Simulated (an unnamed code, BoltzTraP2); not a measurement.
**CsH: deformation potentials from strained cells**

What does a small strain do to the gap and valleys of CsH? The cell was relaxed beforehand at this level; its volume lies 13.5 % under that of the starting entry.

Method: DFT LDA, scalar-relativistic, plane waves, PAW, in the unnamed code.

**1. The starting structure**

The structure is cubic, space group Pm-3m (No. 221). The conventional cell has a = 3.639 Å, b = 3.639 Å, c = 3.639 Å, α = 90.00°, β = 90.00°, γ = 90.00°. Nearest to Cs lie 8 H at 3.15 Å. Nearest to H lie 8 Cs at 3.15 Å. Farther neighbours are not listed.

Structure file:

```cif
data_structure
_symmetry_space_group_name_H-M 'P 1'
_symmetry_Int_Tables_number 1
_cell_length_a 3.6386
_cell_length_b 3.6386
_cell_length_c 3.6386
_cell_angle_alpha 90.000
_cell_angle_beta 90.000
_cell_angle_gamma 90.000
_cell_volume 48.17
loop_
_atom_site_label
_atom_site_type_symbol
_atom_site_fract_x
_atom_site_fract_y
_atom_site_fract_z
_atom_site_occupancy
Cs1 Cs 0.00000 0.00000 0.00000 1
H2 H 0.50000 0.50000 0.50000 1
```

**2. Tight relaxation**

The runs that follow take small differences, which need a base closer to rest than an ordinary relaxation gives.

File input.yaml:

```yaml
crystal:
  lattice:
    - [3.63859862, 0.0, 0.0]
    - [0.0, 3.63859862, 0.0]
    - [0.0, 0.0, 3.63859862]
  atoms:
    - { symbol: Cs, position: [0.0, 0.0, 0.0] }
    - { symbol: H, position: [0.5, 0.5, 0.5] }
kpoints:
  mp_grid: { grid: [8, 8, 8] }
hamiltonian:
  xc: lda
scf:
  occupations: { method: fixed }
output:
  forces: true
  stress: true
  eigenvalues: true
relax:
  adjacent_minimum: "off"
  f_tol: 0.001
  max_steps: 60
  cell: { stress_tol: 0.01 }
```

Command:

```console
> dft run input.yaml --threads 2 --pin off --max-ram 5120MiB --backend cpu --events-out ev --progress --plain --runs-dir out
```

Numbers of over 12 decimals in the logs are rounded to 6 here.

Output:

```text
Engine: dft, aarch64-unknown-linux-gnu
Pseudopotentials: kind: paw
Pseudopotential: Cs, paw, valence charge 9, recommended cutoff 420 eV (normal), Cs.paw
Pseudopotential: H, paw, valence charge 1, recommended cutoff 420 eV (normal), H.paw
Functional definition: SPW92
  exchange = slater_x
  correlation = pw_c
Crystal: 2 atoms, lattice volume = 48.173 Å³
Basis set: ecut = 420 eV, 925 PW (Γ)
[...]
--- Relaxed structure (1 steps of the walk, 1 accepted, 1 SCFs on fresh bases) ---
  F+E_penalty+E_count = -5520.95844201 eV   max|allowed force component| = 6.738e-31 eV/Å   (the final SCF, on the basis selected at the relaxed cell)
  cell:  # Å, volume = 48.1729 Å³
    - [3.63859862, 0.0, 0.0]
    - [0.0, 3.63859862, 0.0]
    - [0.0, 0.0, 3.63859862]
  atoms:
    - { symbol: Cs, position: [0.0, 0.0, 0.0] }
    - { symbol: H, position: [0.5, 0.5, 0.5] }
[key lines of the parts left out:]
SCF converged after 8 iterations
Free energy (F): -5520.958442 eV
Fermi energy:    5.325282 eV
P = ⅓ Tr σ = -0.0033 GPa (-0.033 kbar)
```

Elapsed: 1.9 s, on 2 threads of Arm Neoverse V1, shared host; peak memory 0.29 GiB.

Little changed from the start: no atom moved by 0.005 Å and no cell edge by 0.1 %.

Numbers from this step:

| Quantity | Value |
| --- | --- |
| free energy | -5520.9584 eV |
| pressure | -0.003312 GPa |
| energy per atom | -2760.4792 eV |
| volume per atom | 24.09 Å³ |
| VBM k | -0.5, -0.5, -0.5 |
| CBM k | -0.5, -0.5, -0.5 |
| gap on the ground-state mesh | 2.420 eV |
| direct gap on the ground-state mesh | 2.420 eV |

**3. Curvature at the band edges**

The curvature is taken from levels at small steps around each extremum, in 13 directions and at two step lengths.

input.yaml, the sections that differ from step 2:

```yaml
scf:
  occupations: { method: gaussian, width: 0.01 }
  n_extra_bands: 8
output:
  eigenvalues: true
  eigenstates:
    kpoints:
      - [-0.5, -0.5, -0.5]
      - [-0.495367192, -0.5, -0.5]
      - [-0.5, -0.495367192, -0.5]
      - [-0.5, -0.5, -0.495367192]
      - [-0.49672411, -0.49672411, -0.5]
      - [-0.49672411, -0.50327589, -0.5]
      - [-0.49672411, -0.5, -0.49672411]
      - [-0.49672411, -0.5, -0.50327589]
      [... 257 more points cut here ...]
checkpoint:
  read: start.run
  write: ck
  compress: false
  write_wavefunctions: false
  write_every: 100000
# crystal, kpoints, hamiltonian: as in step 2
# relax: removed
```

Output:

```text
[...]
Crystal: 2 atoms, lattice volume = 48.173 Å³
Basis set: ecut = 420 eV, 925 PW (Γ)
Bands: 13, of which v1, the nominal top of the filled ones, is band 5 counted from 1 (4 counted from 0)
Symmetry: 48 space group operations
[...]
k-points: 35 of 512
[...]
--- Band table (eV; the first three rows and the last of 35) ---
  k-point 0: bands = [... 1 lower, -2.1680, -2.1680, -2.1680, 3.1705, 8.4690, 8.4690, 13.5894, 15.7092, ... 4 higher]
  k-point 1: bands = [... 1 lower, -2.5774, -2.1349, -2.1349, 3.4859, 8.5749, 8.8953, 12.8825, 14.1837, ... 4 higher]
  k-point 2: bands = [... 1 lower, -3.4001, -2.0531, -2.0531, 4.1634, 8.8623, 9.2710, 12.7658, 12.8425, ... 4 higher]
  k-point 34: bands = [... 1 lower, -3.5285, -3.5285, -3.5285, 5.3253, 7.7450, 7.7450, 7.7450, 17.3502, ... 4 higher]
[key lines of the parts left out:]
SCF converged after 3 iterations
Free energy (F): -5520.958442 eV
Fermi energy:    6.535099 eV
```

Elapsed: 4.2 s, on 2 threads; peak memory 0.32 GiB.

This step gave:

```yaml
gap: 2.420 eV
least_direct_gap_at_the_extrema: 2.420 eV
```

Principal masses from central differences at 0.008 and 0.03 1/Å; none where several bands meet, where no mass tensor could be fitted or where the gap at the point is too small for a parabola. Band extrema:

```tsv
band	point	k1	k2	k3	valleys in the zone	degeneracy	E - E_VBM (eV)	direct gap there (eV)	m1 (m_e)	m2 (m_e)	m3 (m_e)	DOS mass of one valley (m_e)	conductivity mass (m_e)	non-parabolicity (1/eV)
conduction	R	-0.5	-0.5	-0.5	1	3	2.42	2.42	-	-	-	-	-	-
conduction	X	0	0	-0.5	3	1	2.683	2.703	0.28	0.367	0.367	0.335	0.332	-
conduction	Γ	0	0	0	1	2	3.144	5.298	-	-	-	-	-	-
valence	R	-0.5	-0.5	-0.5	1	1	0	2.42	0.345	0.345	0.345	0.345	0.345	-
valence	X	0	0	-0.5	3	1	-0.0198	2.703	0.357	0.79	0.79	0.606	0.563	-
```

The refined gap is 2.420 eV, within a few meV of the value on the ground-state mesh. Spin–orbit coupling is left out, and with these heavy atoms it can move the edges and change the masses.

**4. Strained cell: uniform, +0.5 %**

Uniform scaling of the cell gives the volume potentials and the stiffness against it.

The cell differs from the one that the last finished run ended in (a 3.639 → 3.657 Å, b 3.639 → 3.657 Å, c 3.639 → 3.657 Å).

File input.yaml:

```yaml
crystal:
  lattice:
    - [3.6567916131, 0.0, 0.0]
    - [0.0, 3.6567916131, 0.0]
    - [0.0, 0.0, 3.6567916131]
  atoms:
    - { symbol: Cs, position: [0.0, 0.0, 0.0] }
    - { symbol: H, position: [0.5, 0.5, 0.5] }
kpoints:
  mp_grid: { grid: [6, 6, 6] }
hamiltonian:
  xc: lda
scf:
  occupations: { method: gaussian, width: 0.01 }
  n_extra_bands: 8
output:
  forces: true
  stress: true
  eigenvalues: true
  eigenstates:
    kpoints:
      - [0.5, 0.5, 0.5]
      - [0.0, 0.0, 0.5]
      - [0.0, 0.5, 0.0]
      - [0.5, 0.0, 0.0]
      - [0.5, 0.5, 0.5]
  write_potential: true
  volumetric_format: npy
```

Output:

```text
[...]
Crystal: 2 atoms, lattice volume = 48.899 Å³
Basis set: ecut = 420 eV, 949 PW (Γ)
Bands: 13, of which v1, the nominal top of the filled ones, is band 5 counted from 1 (4 counted from 0)
Symmetry: 48 space group operations
[...]
k-points: 20 of 216
[...]
k-point 0: bands = [... 1 lower, -2.3355, -2.3355, -2.3355, 3.0498, 8.3425, 8.3425, 13.3236, 15.4956, ... 4 higher]
  k-point 1: bands = [... 1 lower, -2.9811, -2.2808, -2.2808, 3.5588, 8.5251, 8.9785, 12.4074, 13.5020, ... 4 higher]
  k-point 2: bands = [... 1 lower, -4.0037, -2.1677, -2.1677, 4.5199, 8.6531, 8.9675, 12.0168, 12.0168, ... 4 higher]
  k-point 19: bands = [... 1 lower, -3.6553, -3.6553, -3.6553, 5.2042, 7.6305, 7.6305, 7.6305, 17.1008, ... 4 higher]
[key lines of the parts left out:]
SCF converged after 6 iterations
Free energy (F): -5520.957662 eV
Fermi energy:    6.417332 eV
P = ⅓ Tr σ = -0.2742 GPa (-2.742 kbar)
```

Wall time 0.91 s (2 threads); peak memory 0.27 GiB; 1.5 s of CPU time.

A gap read on the k-mesh alone can miss the band edges.

From the run's Fermi level; bands 1 to 5 are filled. Levels at the listed points:

```tsv
k1	k2	k3	band 3 (eV)	band 4 (eV)	band 5 (eV)	band 6 (eV)	band 7 (eV)	band 8 (eV)
0.5	0.5	0.5	-10.07	-10.07	-1.213	1.213	1.213	1.213
0	0	0.5	-8.527	-8.527	-1.262	1.425	2.834	5.061
0	0.5	0	-8.527	-8.527	-1.262	1.425	2.834	5.061
0.5	0	0	-8.527	-8.527	-1.262	1.425	2.834	5.061
0.5	0.5	0.5	-10.07	-10.07	-1.213	1.213	1.213	1.213
```

The pressure is -0.27 GPa.

**5. Strained cell: uniform, -0.5 %**

The opposite sign, so that central differences cancel the even orders.

The cell differs from the one that the last finished run ended in (a 3.657 → 3.620 Å, b 3.657 → 3.620 Å, c 3.657 → 3.620 Å).

input.yaml, as its differences from that of step 4:

```diff
@@ -2,5 +2,5 @@
   lattice:
-    - [3.6567916131, 0.0, 0.0]
-    - [0.0, 3.6567916131, 0.0]
-    - [0.0, 0.0, 3.6567916131]
+    - [3.6204056269, 0.0, 0.0]
+    - [0.0, 3.6204056269, 0.0]
+    - [0.0, 0.0, 3.6204056269]
   atoms:
```

Output:

```text
[...]
Crystal: 2 atoms, lattice volume = 47.454 Å³
Basis set: ecut = 420 eV, 925 PW (Γ)
Bands: 13, of which v1, the nominal top of the filled ones, is band 5 counted from 1 (4 counted from 0)
Symmetry: 48 space group operations
[...]
k-points: 20 of 216
[...]
k-point 0: bands = [... 1 lower, -1.9975, -1.9975, -1.9975, 3.2950, 8.5977, 8.5977, 13.8613, 15.9177, ... 4 higher]
  k-point 1: bands = [... 1 lower, -2.6934, -1.9385, -1.9385, 3.8265, 8.7852, 9.2807, 12.8639, 13.8968, ... 4 higher]
  k-point 2: bands = [... 1 lower, -3.7827, -1.8163, -1.8163, 4.8109, 9.0047, 9.2405, 12.3682, 12.3682, ... 4 higher]
  k-point 19: bands = [... 1 lower, -3.3999, -3.3999, -3.3999, 5.4498, 7.8616, 7.8616, 7.8616, 17.6008, ... 4 higher]
[key lines of the parts left out:]
SCF converged after 6 iterations
Free energy (F): -5520.957669 eV
Fermi energy:    6.660735 eV
P = ⅓ Tr σ = 0.2913 GPa (2.913 kbar)
```

It took 0.94 s on 2 threads; peak memory 0.27 GiB.

From the run's Fermi level; bands 1 to 5 are filled. Levels at the listed points:

```tsv
k1	k2	k3	band 3 (eV)	band 4 (eV)	band 5 (eV)	band 6 (eV)	band 7 (eV)	band 8 (eV)
0.5	0.5	0.5	-10.06	-10.06	-1.211	1.201	1.201	1.201
0	0	0.5	-8.414	-8.414	-1.201	1.519	2.873	5.153
0	0.5	0	-8.414	-8.414	-1.201	1.519	2.873	5.153
0.5	0	0	-8.414	-8.414	-1.201	1.519	2.873	5.153
0.5	0.5	0.5	-10.06	-10.06	-1.211	1.201	1.201	1.201
```

The pressure is 0.29 GPa.

The run ends at a pressure of 0.29 GPa.

**6. Strained cell: along z, +0.5 %**

A stretch along z lowers the symmetry: it can split degenerate edges and shift valleys on the z axis against those on x and y.

The cell differs from the one that the last finished run ended in (a 3.620 → 3.639 Å, b 3.620 → 3.639 Å, c 3.620 → 3.657 Å).

input.yaml, as its differences from that of step 5:

```diff
@@ -2,5 +2,5 @@
   lattice:
-    - [3.6204056269, 0.0, 0.0]
-    - [0.0, 3.6204056269, 0.0]
-    - [0.0, 0.0, 3.6204056269]
+    - [3.63859862, 0.0, 0.0]
+    - [0.0, 3.63859862, 0.0]
+    - [0.0, 0.0, 3.6567916131]
   atoms:
```

Output:

```text
[...]
Crystal: 2 atoms, lattice volume = 48.414 Å³
Basis set: ecut = 420 eV, 933 PW (Γ)
Bands: 13, of which v1, the nominal top of the filled ones, is band 5 counted from 1 (4 counted from 0)
Symmetry: 16 space group operations
[...]
k-points: 40 of 216
[...]
k-point 0: bands = [... 1 lower, -2.2454, -2.2136, -2.2136, 3.1302, 8.4224, 8.4307, 13.5005, 15.5964, ... 4 higher]
  k-point 1: bands = [... 1 lower, -2.8945, -2.1591, -2.1591, 3.6468, 8.6117, 9.0552, 12.5496, 13.6476, ... 4 higher]
  k-point 2: bands = [... 1 lower, -3.9206, -2.0464, -2.0464, 4.6165, 8.7493, 9.0490, 12.1629, 12.1629, ... 4 higher]
  k-point 39: bands = [... 1 lower, -3.5851, -3.5851, -3.5432, 5.2852, 7.6817, 7.7192, 7.7192, 17.2219, ... 4 higher]
[key lines of the parts left out:]
SCF converged after 6 iterations
Free energy (F): -5520.958117 eV
Fermi energy:    6.483439 eV
P = ⅓ Tr σ = -0.0946 GPa (-0.946 kbar)
```

Wall time 1.4 s (2 threads); peak memory 0.29 GiB; 2.5 s of CPU time.

From the run's Fermi level; bands 1 to 5 are filled. Levels at the listed points:

```tsv
k1	k2	k3	band 3 (eV)	band 4 (eV)	band 5 (eV)	band 6 (eV)	band 7 (eV)	band 8 (eV)
0.5	0.5	0.5	-10.07	-10.03	-1.198	1.198	1.236	1.236
0	0	0.5	-8.472	-8.472	-1.229	1.46	2.845	5.142
0	0.5	0	-8.492	-8.462	-1.228	1.474	2.869	5.049
0.5	0	0	-8.492	-8.462	-1.228	1.474	2.869	5.049
0.5	0.5	0.5	-10.07	-10.03	-1.198	1.198	1.236	1.236
```

At this level the gap is 2.40 eV on the k-mesh of the self-consistent run, which can miss the band edges.

**7. Strained cell: along z, -0.5 %**

The opposite sign, so that central differences cancel the even orders.

The cell differs from the one that the last finished run ended in (c 3.657 → 3.620 Å).

input.yaml, as its differences from that of step 6:

```diff
@@ -4,3 +4,3 @@
     - [0.0, 3.63859862, 0.0]
-    - [0.0, 0.0, 3.6567916131]
+    - [0.0, 0.0, 3.6204056269]
   atoms:
```

Output:

```text
[...]
Crystal: 2 atoms, lattice volume = 47.932 Å³
Basis set: ecut = 420 eV, 925 PW (Γ)
Bands: 13, of which v1, the nominal top of the filled ones, is band 5 counted from 1 (4 counted from 0)
Symmetry: 16 space group operations
[...]
k-points: 40 of 216
[...]
k-point 0: bands = [... 1 lower, -2.1225, -2.1225, -2.0894, 3.2119, 8.5071, 8.5161, 13.6797, 15.7561, ... 4 higher]
  k-point 1: bands = [... 1 lower, -2.7817, -2.0633, -2.0633, 3.7354, 8.6963, 9.2022, 12.7193, 13.7482, ... 4 higher]
  k-point 2: bands = [... 1 lower, -3.8673, -1.9407, -1.9407, 4.7112, 8.9056, 9.1567, 12.2191, 12.2191, ... 4 higher]
  k-point 39: bands = [... 1 lower, -3.5147, -3.4716, -3.4716, 5.3670, 7.7711, 7.7711, 7.8089, 17.4111, ... 4 higher]
[key lines of the parts left out:]
SCF converged after 6 iterations
Free energy (F): -5520.958110 eV
Fermi energy:    6.569038 eV
P = ⅓ Tr σ = 0.0938 GPa (0.938 kbar)
```

Wall time 1.4 s (2 threads); peak memory 0.29 GiB; 2.5 s of CPU time.

From the run's Fermi level; bands 1 to 5 are filled. Levels at the listed points:

```tsv
k1	k2	k3	band 3 (eV)	band 4 (eV)	band 5 (eV)	band 6 (eV)	band 7 (eV)	band 8 (eV)
0.5	0.5	0.5	-10.04	-10.04	-1.202	1.202	1.202	1.24
0	0	0.5	-8.446	-8.446	-1.211	1.506	2.885	5.095
0	0.5	0	-8.456	-8.425	-1.213	1.492	2.861	5.111
0.5	0	0	-8.456	-8.425	-1.213	1.492	2.861	5.111
0.5	0.5	0.5	-10.04	-10.04	-1.202	1.202	1.202	1.24
```

The run ends at a pressure of 0.09 GPa.

(Part 1 of 2 ends here.)

[Launcher and loader lines and one remark on files are left out of these logs.]

[Logs are printed without paths, hosts, clocks, repeated set-up lines and the standing remarks that a program may print on its own settings, such as how far it seeks lower states.]

[Hosts, paths, dates, database ids (printed as entryN), source tags and the programs' standing remarks are cut or masked in the printed files.]
